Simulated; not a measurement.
## Angle-resolved view of monolayer Ga2C3N6

Aim: the bands that angle-resolved photoemission would see on monolayer Ga2C3N6, and the vacuum level.

Main program and level: unnamed code; DFT, PBEsol, plane-wave PAW, default files, scalar-relativistic.

**1. Starting point**

Symmetry: C2/m, No. 12, monoclinic system. Conventional cell: a = 20.675 Å, b = 3.062 Å, c = 5.040 Å, α = 90.00°, β = 101.90°, γ = 90.00°. Ga has 5 N at 1.86 to 2.07 Å nearest. Nearest to N lie 1 C at 1.22 Å and 1 Ga at 1.86 Å. Nearest to N lie 1 C at 1.23 Å and 2 Ga at 2.06 Å. N has 1 C at 1.23 Å and 2 Ga at 2.07 Å nearest. Nearest to C lie 2 N at 1.22 Å. Nearest to C lie 2 N at 1.23 Å. Farther neighbours and most contacts between anions are not listed.

As a file:

```
Ga N C
1.0
    10.33766   -1.53108    0.00000
    10.33766    1.53108    0.00000
    -1.03910    0.00000    4.93126
Ga N C
2 6 3
Direct
  0.85890 0.85890 0.49939
  0.14110 0.14110 0.50061
  0.04916 0.04916 0.40072
  0.95084 0.95084 0.59928
  0.33227 0.33227 0.72744
  0.66773 0.66773 0.27256
  0.33569 0.33569 0.21872
  0.66431 0.66431 0.78128
  0.00000 0.00000 0.50000
  0.66485 0.66485 0.02570
  0.33515 0.33515 0.97430
```

**2. The crystal that the slab is cut from**

The crystal itself, as given and without relaxation, is the reference for what the surface changes.

Input file input.yaml:

```yaml
crystal:
  lattice:
    - [10.3376568865, -1.5310834467, 0.0]
    - [10.3376568865, 1.5310834467, 0.0]
    - [-1.0390954994, 0.0, 4.9312624714]
  atoms:
    - { symbol: Ga, position: [0.85889902, 0.85889902, 0.49938616] }
    - { symbol: Ga, position: [0.14110098, 0.14110098, 0.50061384] }
    - { symbol: "N", position: [0.04916268, 0.04916268, 0.40072458] }
    - { symbol: "N", position: [0.95083732, 0.95083732, 0.59927542] }
    - { symbol: "N", position: [0.33227071, 0.33227071, 0.72743802] }
    - { symbol: "N", position: [0.66772929, 0.66772929, 0.27256198] }
    - { symbol: "N", position: [0.33569378, 0.33569378, 0.21871541] }
    - { symbol: "N", position: [0.66430622, 0.66430622, 0.78128459] }
    - { symbol: C, position: [0.0, 0.0, 0.5] }
    - { symbol: C, position: [0.66484552, 0.66484552, 0.02569903] }
    - { symbol: C, position: [0.33515448, 0.33515448, 0.97430097] }
kpoints:
  mp_grid: { grid: [8, 8, 6] }
scf:
  occupations: { method: fermi_dirac, width: 0.05 }
  n_extra_bands: 4
hamiltonian:
  xc: pbesol
  pseudopotentials: { kind: paw }
output:
  forces: true
  stress: true
```

Run with:

```bash
dft run input.yaml --threads 2 --pin off --max-ram 6144MiB --backend cpu --events-out ev --progress --plain --runs-dir out
```

Numbers of over 12 decimals in the logs are rounded to 6 here.

Log:

```text
basis.fft_grid_basis auto: the FFT boxes are laid along the combinations [[1, -1, 0], [0, 1, 0], [0, 0, 1]] of the cell's own vectors, 3.062, 10.450 and 5.040 Å long. The dense box has 24×72×36 points. Along the cell's own vectors, as sized, it would have 72×72×36, 3.00 times as many. Of the 4 symmetry operations that the crystal satisfies within crystal.symmetry.tolerance (time reversal apart; of a slab, those that  [...]
scf.n_extra_bands = 4 over 34 filled bands (N_el = 68.0): the run solves 38 bands
Engine: dft, aarch64-unknown-linux-gnu
Pseudopotentials: kind: paw
Pseudopotential: Ga, paw, valence charge 13, recommended cutoff 420 eV (normal), Ga.paw
Pseudopotential: N, paw, valence charge 5, recommended cutoff 420 eV (normal), N.paw
Pseudopotential: C, paw, valence charge 4, recommended cutoff 420 eV (normal), C.paw
Functional definition: PBEsol
  exchange = pbesol_x
  correlation = pbesol_c
Crystal: 11 atoms, lattice volume = 156.102 Å³
Basis set: ecut = 420 eV, 3051 PW (Γ), FFT grids on a1−a2, a2, a3, exchange–correlation on 48×144×72 points (8 copies of the dense FFT grid, shifted against one another)
Bands: 38, of which v1, the nominal top of the filled ones, is band 34 counted from 1 (33 counted from 0)
Symmetry: 4 space group operations
Space group: C2/m (ITA 12), of the structure as read, at distance tolerance 5.4e-5 Å
k-points: 114 of 384
Non-local potential: Ga, projectors of the file, l = 0: 2, l = 1: 2, l = 2: 3, l = 3: 1
Non-local potential: N, projectors of the file, l = 0: 2, l = 1: 2, l = 2: 1
Non-local potential: C, projectors of the file, l = 0: 2, l = 1: 2, l = 2: 1
PAW form: soft (Blöchl's): semilocal exchange-correlation on the pseudo side does not see the compensation charge
PAW frozen core: Ga, regenerated for the run's functional, and the local potential with it (the file was generated under x = pbe(κ = 0.804, μ = 0.219515), c = pbe(β = 0.066725))
PAW frozen core: N, regenerated for the run's functional, and the local potential with it (the file was generated under x = pbe(κ = 0.804, μ = 0.219515), c = pbe(β = 0.066725))
PAW frozen core: C, regenerated for the run's functional, and the local potential with it (the file was generated under x = pbe(κ = 0.804, μ = 0.219515), c = pbe(β = 0.066725))
PAW one-centre angular grid: Ga, 590 points (default); XC on 64 Gauss nodes
PAW one-centre angular grid: N, 110 points (default); XC on 64 Gauss nodes
PAW one-centre angular grid: C, 110 points (default); XC on 64 Gauss nodes
Initial density: superposition of atomic densities (neutral atoms: chi_scale 0, normalization atom), corrected by the library's trained network
Initial wavefunctions: pseudopotential atomic-orbital guess
Functional: x = pbesol(κ = 0.804, μ = 0.123457), c = pbesol(β = 0.046)
SCF iter   1: F=—  HF=-10496.420517 eV  |F-HF|=—  |Δ(HF+E_count)|=         —  Δρ=1.45e-2  dr2=6.59e-1  ethr=1.77e-3  ⟨swp⟩=7.0  Hψ=19679  notcnv=0
preconditioner: auto → LDOS  [metal: Δε(μ)=0.036 eV  Ē_g=13.475 eV  σ=0.050 eV  W_gap=0.17  n_scr=26 (ndim 8)  ℏωp=24.5 eV  f_vac=0.217  D(μ)=2.48/eV (n_scr^D=12)  β→1.0]
SCF iter   2: F=—  HF=-10496.339054 eV  |F-HF|=—  |Δ(HF+E_count)|=   8.15e-2  Δρ=7.85e-3  dr2=8.77e-2  ethr=9.68e-4  ⟨swp⟩=2.8  Hψ=7983  notcnv=0
SCF iter   3: F=—  HF=-10496.339159 eV  |F-HF|=—  |Δ(HF+E_count)|=   1.05e-4  Δρ=6.12e-3  dr2=5.55e-2  ethr=1.29e-4  ⟨swp⟩=3.0  Hψ=8970  notcnv=0
SCF iter   4: F=—  HF=-10496.324240 eV  |F-HF|=—  |Δ(HF+E_count)|=   1.49e-2  Δρ=1.41e-3  dr2=3.29e-3  ethr=8.16e-5  ⟨swp⟩=2.4  Hψ=8805  notcnv=0
SCF iter   5: F=—  HF=-10496.323731 eV  |F-HF|=—  |Δ(HF+E_count)|=   5.09e-4  Δρ=6.48e-4  dr2=7.37e-4  ethr=4.83e-6  ⟨swp⟩=2.0  Hψ=8180  notcnv=0
SCF iter   6: F=—  HF=-10496.323647 eV  |F-HF|=—  |Δ(HF+E_count)|=   8.39e-5  Δρ=1.53e-4  dr2=1.21e-5  ethr=1.08e-6  ⟨swp⟩=2.0  Hψ=7059  notcnv=0
SCF iter   7: F=—  HF=-10496.323682 eV  |F-HF|=—  |Δ(HF+E_count)|=   3.47e-5  Δρ=3.76e-5  dr2=2.09e-6  ethr=1.79e-8  ⟨swp⟩=2.0  Hψ=8198  notcnv=0
SCF iter   8: F=—  HF=-10496.323683 eV  |F-HF|=—  |Δ(HF+E_count)|=   1.08e-6  Δρ=1.23e-5  dr2=1.85e-7  ethr=3.08e-9  ⟨swp⟩=2.0  Hψ=7486  notcnv=0
SCF iter   9: F=-10496.323683 eV  HF=-10496.323683 eV  |F-HF|=8.13e-9  |Δ(HF+E_count)|=   2.25e-8  Δρ=3.89e-6  dr2=1.29e-8  ethr=1.47e-10  ⟨swp⟩=4.8  Hψ=16385  notcnv=0
SCF 1 converged in 9 iterations: F = -10496.323683 eV  dr2 = 1.29e-8
  greatest PAW one-centre occupation: 0.997 electrons in one spin orbital (limit 2), on the Ga atom at site 1 (counted from 0), in its partial waves of l = 2
SCF converged after 9 iterations
Free energy (F): -10496.323683 eV
Harris-Foulkes:  -10496.323683 eV  (|F-HF|=8.13e-9)
Internal energy: -10496.310676 eV  (E = F + TS)
E sigma→0 (E₀):  -10496.317179 eV
Entropy (-TS):   -0.013007 eV (-1.182 meV/atom)
Fermi energy:    3.759262 eV
--- Per-component energies (eV) ---
  E_band       = -439.649042
  E_kinetic    = 1274.328124
  E_local      = -7947.214397  (includes V_loc(G=0)·N_el)
  E_nonlocal   = 1226.911292
  E_hartree    = 3361.007707
  E_xc         = -621.898375
  E_vxc        = -730.007448  (∫ρ·V_xc dr)
  E_paw        = -4937.089676  (= ΣΔE_a)
  E_vpaw       = -985.685604  (= ΣTr[D̂ρ^β])
  E_aug_tail   = 0.000314  (compensation charges beyond the density's cutoff)
  E_ewald      = -2854.313513
  E_core_change = 1.957850  (= ΣΔE_core)
  E_smearing   = -0.013007  (= −TS)
  E_closure    = -0.000000  (closes the sum)
  Σ components = -10496.323683   (vs F -10496.323683, Δ=0.00e0)
--- Forces (eV/Å), atoms counted from 1 ---
  atom   1  Ga     0.01534049     0.00000000     0.00188046
  atom   2  Ga    -0.01534049     0.00000000    -0.00188046
  atom   3  N     -0.05331734     0.00000000     0.15887077
  atom   4  N      0.05331734     0.00000000    -0.15887077
  atom   5  N      0.11832635     0.00000000    -0.11760078
  atom   6  N     -0.11832635     0.00000000     0.11760078
  atom   7  N      0.07486588     0.00000000     0.01294750
  atom   8  N     -0.07486588     0.00000000    -0.01294750
  atom   9  C      0.00000000     0.00000000     0.00000000
  atom  10  C      0.03190333     0.00000000    -0.09960824
  atom  11  C     -0.03190333     0.00000000     0.09960824
  max |Σ_I F_I| component: 1.39e-17 eV/Å
--- Stress (GPa, compression-positive) ---
       -2.140195       0.000000       0.528973
        0.000000      -2.888714       0.000000
        0.528974       0.000000      -2.826692
  P = ⅓ Tr σ = -2.6185 GPa (-26.185 kbar)
```

The job ended after 25 s (2 threads of Arm Neoverse V1, shared host; peak memory 0.73 GiB).

Numbers from this step:

```yaml
free_energy: -10496.3237 eV
energy_at_zero_smearing: -10496.3172 eV
smearing_term_ts: 0.01301 eV
fermi_energy: 3.759 eV
symmetry_operations: 4
pressure: -2.619 GPa
```

The largest force, 0.17 eV/Å, shows that the atoms would still move at this level, mesh and basis. At -2.6 GPa the cell is away from the equilibrium volume of this level: left free, it would shrink.

(Part 1 of 4 ends here.)

[Logs are printed without paths, hosts, clocks, repeated set-up lines and the standing remarks that a program may print on its own settings, such as how far it seeks lower states.]

[Hosts, paths, dates, database ids (printed as entryN), source tags and the programs' standing remarks are cut or masked in the printed files.]

[Maps of the electrostatic potential energy from the program leave out the sawtooth potential of an applied field or a dipole correction, so their vacuum need not be flat; work functions include it.]
